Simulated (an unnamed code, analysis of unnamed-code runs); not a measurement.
Computed results, one entry a study.

**Spin states of V_Al in Al2ZnS4 (Fd-3m)**

The cell holds 55 atoms: 15 Al, 8 Zn and 32 S. Its edges and angles: a = 9.974 Å, b = 9.974 Å, c = 9.974 Å, α = 90.0°, β = 90.0°, γ = 90.0°. It derives from Al2ZnS4 (space group Fd-3m). Nearest the centre at fractional (0.625, 0.625, 0.625): S55 at 2.44 Å, S43 at 2.45 Å, S39 at 2.45 Å, S25 at 2.45 Å, S50 at 2.45 Å, S47 at 2.46 Å, Al4 at 3.46 Å, Al6 at 3.46 Å.

| Quantity | Value |
| --- | --- |
| method | plane-wave PAW DFT, PBEsol; single point of a defect supercell from a chosen pattern of moments, total moment held; PAW set soft_1 (and 1 further level or step) |
| program | unnamed code and analysis of the unnamed code runs 0.2.0 |
| settings of one run | cutoff 420 eV, 1×1×1 k-mesh, smearing width 0.01 eV, host energy dense -1125.3 eV/atom, host miss at planned k 0.0373588 eV/atom, planned k 1x1x1 Gamma-centred, pattern (0, 0, 1, 0), neighbours (54, 42, 38, 24), PAW set soft 1, cell from the host's, relaxed in a run of its own |
| cost | 6 runs, 2.8 min in all on 4 threads of Arm Neoverse V1, shared host (the runs of this entry) |
| notes | In doubt: warnings of the run leave room for a lower electronic state (unnamed code), so energies may not be the lowest and differences between runs may mislead. The run is spin-polarised, with a total moment of 1.00 μB a cell (absolute 2.34). One k-point samples the zone, so gaps and level spacings can miss the band edges. The program’s warnings: negative dielectric reading. Keep in mind: sampling at the zone centre alone can move energies of charged and open-shell states by tenths of an eV or more in cells of this size; PBEsol makes the gap too small and tends to spread out bound carriers. |
| lowest total moment (PBEsol) | 3 μB |
| next total moment (PBEsol) | 1 μB, 0.088 eV higher |

Under PBEsol the 6 starts end in 3 distinct energies; a total of 3 μB lies lowest, 0.088 eV under 1 μB. In the lowest state the spheres of these neighbours hold 0.84 of the 3 μB, so most of the spin lies outside them or farther off.

[Hosts, paths, dates, database ids (printed as entryN), source tags and the programs' standing remarks are cut or masked in the printed files.]
